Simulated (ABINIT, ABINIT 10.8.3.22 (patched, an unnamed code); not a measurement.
## BaO (Fm-3m): changed settings of a GW run in ABINIT

Aim: change inputs of a GW run on BaO (Fm-3m) and see what moves.

Calculated with ABINIT 10.8.3.22 (patched build); LDA and many-body steps on it, plane waves.

Report form: the programs' logs are mostly left out.

The database entry behind the starting cell differs from later determinations by our own check (about 0.7 % short), so it need not match the best structure at ambient conditions.

## Step 1: The starting structure

The structure is cubic, space group Fm-3m (No. 225). Conventional cell: a = 5.500 Å, b = 5.500 Å, c = 5.500 Å, α = 90.00°, β = 90.00°, γ = 90.00°. Ba has 6 O at 2.75 Å nearest. Nearest to O lie 6 Ba at 2.75 Å. Farther neighbours and most contacts between anions are not listed.

The cell and positions come from the Crystallography Open Database and are kept as given unless a step says otherwise. Spin-orbit coupling is left out unless a step names it.

## Step 2: Screening, 4×4×4 mesh, 46 bands, screening to 114.3 eV

This step: ABINIT 10.8.3.22 (patched build); RPA screening on LDA, plane waves, norm-conserving pseudopotentials.

The RPA dielectric matrix is built and inverted for each q.

File run.abi:

```
acell 3*1.0 Angstrom
rprim 
  -0.000000000000 2.750000000000 2.750000000000
  2.750000000000 -0.000000000000 2.750000000000
  2.750000000000 2.750000000000 -0.000000000000
ntypat 2
znucl 56 8
natom 2
typat 1 2
xred 
  0.000000000000 0.000000000000 0.000000000000
  0.500000000000 0.500000000000 0.500000000000
pp_dirpath "pseudos"
pseudos "Ba.upf, O.upf"
ecut 36
ngkpt 4 4 4
nshiftk 1
shiftk 0 0 0
kptopt 1
chksymbreak 0
istwfk *1
occopt 1
irdwfk 1
optdriver 3
nband 46
ecuteps 4.2
inclvkb 2
awtr 1
symchi 1
indata_prefix "in"
outdata_prefix "out"
tmpdata_prefix "tmp"
```

Run with:

```console
> abinit run.abi > log
```

It took 18 s on 1 MPI rank of Arm Neoverse V1, shared host; peak memory 0.2 GiB.

This step gave:

- ε∞ with local fields, on this mesh, along the program's q direction: 4.346
- the same without local fields: 4.821
- plasma frequency: 23.03 eV
- plane waves in the screening matrix: 113

Local fields lower ε∞ by 10 %. On a Γ-centred mesh this coarse the value itself is usually too large, while a short band sum pulls it down.

## Step 3: Base

The self-energy is evaluated for the states that the input lists, and the levels follow from it, in one-shot runs by the linearised quasiparticle equation.

This step: G0W0 on LDA, plane waves, norm-conserving pseudopotentials.

Edit run.abi of step 2 so:

```diff
@@ -23,8 +23,17 @@
 irdwfk 1
-optdriver 3
+optdriver 4
 nband 46
+gwcalctyp 0
+ecutsigx 36
+symsigma 1
+nkptgw 2
+kptgw 
+  0.5000000000 0.5000000000 0.0000000000
+  0.0000000000 0.0000000000 0.0000000000
+bdgw 
+  6 10
+  6 12
 ecuteps 4.2
-inclvkb 2
-awtr 1
-symchi 1
+irdscr 1
+ppmodel 1
 indata_prefix "in"
```

Run with:

```console
> abinit run.abi > log
```

It took 7.3 s on 1 MPI rank; peak memory 0.21 GiB.

Numbers from this step:

| Property | Result |
| --- | --- |
| G0W0 gap on the points computed | 3.094 eV |
| starting gap on the mesh | 1.801 eV |
| k of the valence top | 0.5, 0.5, 0 |
| k of the conduction bottom | 0.5, 0.5, 0 |
| Z at the valence top | 0.775 |
| Z at the conduction bottom | 0.847 |
| least direct G0W0 gap on the computed points | 3.094 eV |

The gap on the mesh goes from 1.80 eV to 3.09 eV, a correction of +1.29 eV.

## Step 4: Smaller part of the screening matrix

Edit run.abi of step 3 so:

```diff
@@ -35,3 +35,3 @@
   6 12
-ecuteps 4.2
+ecuteps 1.1
 irdscr 1
```

Run with:

```console
> abinit run.abi > log
```

Elapsed: 3.8 s, on 1 MPI rank; peak memory 0.19 GiB.

Numbers from this step:

- G0W0 gap on the points computed: 3.686 eV
- starting gap on the mesh: 1.801 eV
- k of the valence top: 0.5, 0.5, 0
- k of the conduction bottom: 0.5, 0.5, 0
- Z at the valence top: 0.819
- Z at the conduction bottom: 0.85
- least direct G0W0 gap on the computed points: 3.686 eV

## Step 5: Another k mesh than the file's

Edit run.abi of step 4 so:

```diff
@@ -15,3 +15,3 @@
 ecut 36
-ngkpt 4 4 4
+ngkpt 5 5 5
 nshiftk 1
@@ -35,3 +35,3 @@
   6 12
-ecuteps 1.1
+ecuteps 4.2
 irdscr 1
```

Run with:

```console
> abinit run.abi > log
```

Elapsed: 1.6 s, on 1 MPI rank; peak memory 0.05 GiB.

The run stopped with an error after 1.6 s.

The program's words: Cannot continue, basic dimensions/parameters reported in the header do not agree with input file. Check consistency between the content of the WFK external file and the input file.

The fault put into this input: another k mesh than the file's.

## Step 6: The runs together

Times are wall times on 1 MPI rank of Arm Neoverse V1, shared host, good to a factor of about two. A run's time includes the screening step that it read.

```csv
run,mesh,bands,screening cutoff (eV),DFT gap (eV),gap on the mesh (eV),direct (eV),ε∞ used,time
base,4×4×4,46,114.3,1.801,3.094,3.094,4.35,25 s
smaller part of the screening matrix,4×4×4,46,29.9,1.801,3.686,3.686,4.35,22 s
```

## Step 7: Results

| Quantity | Value |
| --- | --- |
| base | 3.094 eV |
| smaller part of the screening matrix | 3.686 eV |
| known limits | not at the basis limit; no spin-orbit coupling; coarse k mesh |

Smaller part of the screening matrix: +0.592 eV against base (keys changed: ecuteps). Bands and cutoff are finite, so the gap is not at the basis limit. The miss can reach some tenths of an eV and take either sign; the mesh is an error of its own. In the G0W0 runs levels were corrected at 2 k points alone, so a gap called «on the mesh» is the least over those, and an edge elsewhere would be missed. The 4×4×4 mesh is coarse for this cell, which bears on the long-range parts of exchange and screening. The many-body steps are scalar-relativistic: spin-orbit coupling is not in them.

[Paths, hosts, dates, memory and timing lines, banners, echoed tables and standing remarks are left out of the program output.]

[Logs are printed without paths, hosts, clocks, repeated set-up lines and the standing remarks that a program may print on its own settings, such as how far it seeks lower states.]

[Runs of the session that timed out or met a known fault of the program may be left out.]

[Hosts, paths, dates, database ids (printed as entryN), source tags and the programs' standing remarks are cut or masked in the printed files.]

[G0W0 gaps are taken among the corrected bands and points alone; a level outside them can change the order at an edge.]

[Where the unnamed code stands beside ABINIT at settings called matched, ABINIT's density can come from a denser mesh and the files from another edition; pairs whose starting gaps differed by over 0.03 eV were left out, so agreement reads better than it is.]
